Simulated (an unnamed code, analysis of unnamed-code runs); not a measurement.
**Where V_S (site 2) puts its levels in the gap of Li9S3N (Pm-3m)**

Aim: at which Fermi levels does V_S (site 2) in Li9S3N (Pm-3m) change its charge? The model is a cell of 104 host atoms with 1 S taken out.

Calculated with the unnamed code; place-levels on PBEsol runs: charge-transition levels and formation energies with image-charge correction and potential alignment at the atomic sites.

## (1) Starting point

The cell holds 103 atoms: 72 Li, 23 S and 8 N. Cell: a = 10.909 Å, b = 10.909 Å, c = 10.909 Å, α = 90.0°, β = 90.0°, γ = 90.0°. It derives from Li9S3N (space group Pm-3m). Nearest the centre at fractional (0.250, 0.250, 0.500): Li3 at 2.48 Å, Li19 at 2.48 Å, Li8 at 2.48 Å, Li1 at 2.48 Å, Li15 at 2.48 Å, Li18 at 2.48 Å, Li17 at 2.48 Å, Li9 at 2.48 Å.

The host's dielectric constants go in as inputs: 4.54 for the electrons alone, 11.18 with the ions, from a response run on this crystal (DFPT, PBEsol) at that run's own cell.

The cell's shortest repeat is 10.9 Å.

## (2) Charge states

A transition level is the Fermi level at which two charge states cost the same, so each charge needs its own total energy, at its own relaxed structure.

Each atom starts 0.03 Å or so off its site in a random direction: a symmetric start keeps its symmetry, and would miss off-centre moves and Jahn–Teller distortions. Forces are taken at the zone centre alone. The cell holds 1 electron fewer than the neutral one, with a uniform background that keeps it neutral on the whole. The electron count is odd, so at least one spin is unpaired; this run locks the moment at 1 μB.

The sampling was tested on the host first: at the k-points planned (1x1x1 Gamma-centred) its energy lies 0.006 eV an atom from the dense-mesh value, under the bound of 0.02 eV set for this test; that bounds the host's error, not the defect's.

One state's input; the others differ in charge, spin, start and seed, and in occupations where the table says so.

File qp1_M1.relax_smeared/input.yaml:

```yaml
crystal:
  lattice:
    - [5.45472802, 0.0, 0.0]
    - [0.0, 5.45472802, 0.0]
    - [0.0, 0.0, 5.45472802]
  atoms:
    - { symbol: Li, position: [0.78303726, 0.21696274, 0.78303726] }
    - { symbol: Li, position: [0.21696274, 0.21696274, 0.21696274] }
    - { symbol: Li, position: [0.78303726, 0.78303726, 0.78303726] }
    - { symbol: Li, position: [0.21696274, 0.78303726, 0.21696274] }
    - { symbol: Li, position: [0.78303726, 0.21696274, 0.21696274] }
    - { symbol: Li, position: [0.78303726, 0.78303726, 0.21696274] }
    - { symbol: Li, position: [0.5, 0.5, 0.5] }
    - { symbol: Li, position: [0.21696274, 0.78303726, 0.78303726] }
    - { symbol: Li, position: [0.21696274, 0.21696274, 0.78303726] }
    - { symbol: S, position: [0.5, 0.5, 0.0] }
    - { symbol: S, position: [0.0, 0.5, 0.5] }
    - { symbol: S, position: [0.5, 0.0, 0.5] }
    - { symbol: "N", position: [0.0, 0.0, 0.0] }
  supercell: [2, 2, 2]
  defects: [{ vacancy: 22 }]
total_charge: 1
basis:
  ecutwfc: 420
  xc_grid: 2
hamiltonian:
  xc: pbesol
kpoints:
  mp_grid: { grid: [1, 1, 1] }
magnetization:
  spin_polarized: true
  initial_magnetization: 1
  spin_locking: { lock_magnetization: hard }
scf:
  occupations: { method: fermi_dirac, width: 0.01 }
  max_iter: 100
output:
  forces: true
  charged_corrections: { epsilon: 4.54, static_epsilon: 11.18 }
relax:
  f_tol: 0.01
  max_steps: 80
  random_displacement: { amplitude: 0.03, seed: 7 }
checkpoint:
  write: "../qp1_M1.relax_smeared.run"
  compress: false
  write_wavefunctions: true
  write_every: 100000
```

Launch:

```console
dft run input.yaml --threads 4 --pin off --max-ram 7536MiB --backend cpu --events-out ev --progress --plain --runs-dir out
```

The run of this state that the levels use, under PBEsol:

File qp1_M1.point/input.yaml:

```yaml
crystal:
  checkpoint: "../qp1_M1.relax_smeared.run"
  host: checkpoint
total_charge: 1
basis:
  ecutwfc: 420
  xc_grid: 2
hamiltonian:
  xc: pbesol
kpoints:
  mp_grid: { grid: [1, 1, 1] }
magnetization:
  spin_polarized: true
  initial_magnetization: 1
  spin_locking: { lock_magnetization: hard }
scf:
  occupations: { method: fermi_dirac, width: 0.01 }
  max_iter: 100
output:
  forces: true
  eigenvalues: true
  charged_corrections:
    epsilon: 4.54
    static_epsilon: 11.18
    defect_position: [0.25, 0.25, 0.5]
  eigenstates: { localisation: true }
  populations: true
  efg: {}
  band_densities: [{ bands: [v1, v1] }, { bands: [c1, c1] }]
  write_density: true
  write_potential: true
  volumetric_format: npy
checkpoint:
  read: "../qp1_M1.relax_smeared.run"
  write: "../qp1_M1.point.run"
  compress: false
  write_wavefunctions: false
  write_every: 100000
```

Relaxations under PBEsol at the zone centre alone; times on 4 threads of Arm Neoverse V1, shared host:

```tsv
charge	moment (μB)	occupations	outcome	steps	largest displacement against the far atoms (Å)	time
+1	1	fermi-dirac	converged	4	0.19	78 s
0	0	fermi-dirac	converged	4	0.14	38 s
```

Single points under PBEsol at the zone centre alone; times on 4 threads of Arm Neoverse V1, shared host:

```tsv
charge	moment (μB)	occupations	outcome	time
+1	1	fermi-dirac	converged	29 s
0	0	fermi-dirac	converged	14 s
```

Distances (Å) from the ideal centre to the nearest atoms after relaxation with PBEsol:

```tsv
charge	moment (μB)	1.	2.	3.	4.	5.	6.
0	0	Li 2.48	Li 2.48	Li 2.48	Li 2.48	Li 2.49	Li 2.49
+1	1	Li 2.59	Li 2.59	Li 2.59	Li 2.60	Li 2.60	Li 2.60
```

## (3) Placing the levels, PBEsol

A charged cell interacts with its images and the background, and its potential has another zero than the host's. place-levels removes the first by a point-charge model, screened by the static dielectric constant since the ions have relaxed around the charge, and the second by comparing potentials at atoms far from the defect.

The host is a run of the defect-free crystal in the same cutoffs, grids and k-points, so that basis and sampling errors cancel in part in the differences. Its band edges come from a run of the primitive cell that searches the zone for them. Chemical potentials are energies per atom of S (S12 rings, Pnnm, not the stable S8 form), run with the same functional and cutoff.

File levels.point.yaml:

```yaml
host:
  run: host.point.run
  levels_from: { run: edges.point.run }
states: [qp1_M1.point.run, q0.point.run]
geometry_from:
  qp1_M1.point.run: qp1_M1.relax_smeared.run
  q0.point.run: q0.relax_smeared.run
  host.point.run: host.relax.run
chemical_potentials:
  S:
    energy: -884.879081
    dataset: "<sha256 of the dataset>"
epsilon: 4.54
static_epsilon: 11.18
vertical:
  - { from: qp1_M1.point.run, to: qp1_M1.point_neutral.run }
```

Launch:

```console
dft place-levels levels.point.yaml -- --threads 4 --pin off --max-ram 7536MiB
```

Numbers of over 12 decimals in the logs are rounded to 6 here.

Output:

```text
[... repeated set-up lines and file paths are left out, and long positions are rounded to six places ...]
(+1/0) 1.148 eV above the valence edge, 1.217 eV under the conduction edge
formation energy of charge +1: +3.224 eV with the Fermi level at the valence edge
formation energy of charge 0: +4.372 eV with the Fermi level at the valence edge
vertical +1 to 0: no energy, since no alignment is typed
  the change from vertical[0].from (qp1_M1.point.run) to vertical[0].to (qp1_M1.point_neutral.run): by its potential at epsilon 4.54 it stands at 0.250 0.250 0.500, with an rms radius of about 3.1 Å (1.8 1.8 1.8 Å across the planes of the cell's vectors); [...]
  edges by pbesol of host.levels_from (edges.point.run), its mesh sampled to repeats of 27.27 Å (the valence edge -0.011 eV and the conduction edge -0.005 eV from those of the host's own run), gap 2.365 eV; the host is sampled to repeats of 10.91 Å
  the defect's cells are sampled to repeats of 10.91 Å, like sampling
  charge +1: -38107.0104 eV with its correction of +0.008 eV, at epsilon 11.18, aligned at sites: -0.1590 eV, mean over 57 atomic sites at or beyond 5.45 Å from the defect at [0.2500, 0.2500, 0.5000], with -0.000226 for the charge's moments and without [...]
  charge 0: +0.000 eV for its dipole among its images, +0.000 omitted
  of states[0] (qp1_M1.point.run): its only k-point is the zone centre, where a defect's energies can be off by tenths of an eV or more: see "From the zone centre to a mesh" in the quickstart
  of states[1] (q0.point.run): its only k-point is the zone centre, where a defect's energies can be off by tenths of an eV or more: see "From the zone centre to a mesh" in the quickstart
  of vertical[0].from (qp1_M1.point.run): its only k-point is the zone centre, where a defect's energies can be off by tenths of an eV or more: see "From the zone centre to a mesh" in the quickstart
  of vertical[0].to (qp1_M1.point_neutral.run): its only k-point is the zone centre, where a defect's energies can be off by tenths of an eV or more: see "From the zone centre to a mesh" in the quickstart
```

It took 0.33 s on 4 threads of Arm Neoverse V1, shared host.

Levels between the charges placed, in eV above the valence top:

```tsv
	gap (eV)	(+1/0)
PBEsol	2.37	1.15
```

Corrections by state:

```tsv
charge	moment (μB)	image terms and alignment (eV)	band filling (eV)	ε used	over the lowest of its charge, as the program ranks them, band filling apart (eV)
+1	1.0	0.008	-	11.18	0.000
0	0.0	0.000	-	-	0.000
```

The charged structures listed were also run neutral, and place-levels reads from each pair, by the potential or the spins, how wide the charge is by which they differ; that can be the carrier of either run.

```tsv
charge	rms radius (Å)	spread where it is widest against the cell (Å)	wide from (Å)	reading
+1	3.1	1.82	1.89	narrow
```

The neutral runs of these pairs need not share the spin of the lowest neutral state, and very wide values only mean spread over the cell.

From the program's caveats on the states, each cut to its opening words:

- charge +1 (1 μB), 0: its only k-point is the zone centre, where a defect's energies can be off by tenths of an eV or more

Chemical potentials of the elements' reference phases, run alike. Formation energies (elemental references), with the Fermi level at the valence top and at the conduction bottom (gap 2.37 eV):

```tsv
charge	at valence top (eV)	at conduction bottom (eV)	correction included (eV)
+1	3.22	5.59	0.01
0	4.37	4.37	0.00
```

(Fermi level (eV), lowest formation energy (eV)): (0.00, 3.22), (0.21, 3.44), (0.43, 3.65), (0.64, 3.87), (0.86, 4.08), (1.07, 4.30), (1.29, 4.37), (1.51, 4.37), (1.72, 4.37), (1.94, 4.37), (2.15, 4.37), (2.37, 4.37)

## (4) What came out

```
gap of the host                                                             : 2.37 eV (PBEsol)
level (plus 1/0)                                                            : 1.15 eV above the valence top
lowest of the charges placed, just above the valence top (0.02 eV)          : +1
lowest of the charges placed, just below the conduction bottom (0.02 eV)    : 0
lowest formation energy at mid-gap of the charges run, elemental references : 4.37 eV
```

What this shows: Of the charges placed (0 and +1), the lowest changes at 1.15 eV (+1/0) above the valence top, in a gap of 2.37 eV. Charges above +1 and below 0 were not placed, so these runs say nothing of levels that involve them. States placed: +1 at 1 μB; 0 at 0 μB. Other spin states or structures, where not listed, weren't placed. Limits: sampling at the zone centre alone can move energies of charged and open-shell states by tenths of an eV or more in cells of this size; PBEsol makes the gap too small and tends to spread out bound carriers; where a gas molecule sets a chemical potential or the host's formation energy, its binding is uncorrected.

[Logs are printed without paths, hosts, clocks, repeated set-up lines and the standing remarks that a program may print on its own settings, such as how far it seeks lower states.]

[Hosts, paths, dates, database ids (printed as entryN), source tags and the programs' standing remarks are cut or masked in the printed files.]

[Where a table of states has a column of steps, it counts the stored structures, which are thinned; the runs took as many ionic steps or more.]

[A defect's name tells the site on which it was built; relaxed atoms can leave that site.]

[For some hosts the program warned that the k-mesh of the response run may be too coarse for force constants and the static dielectric constant; such warnings are not shown here.]
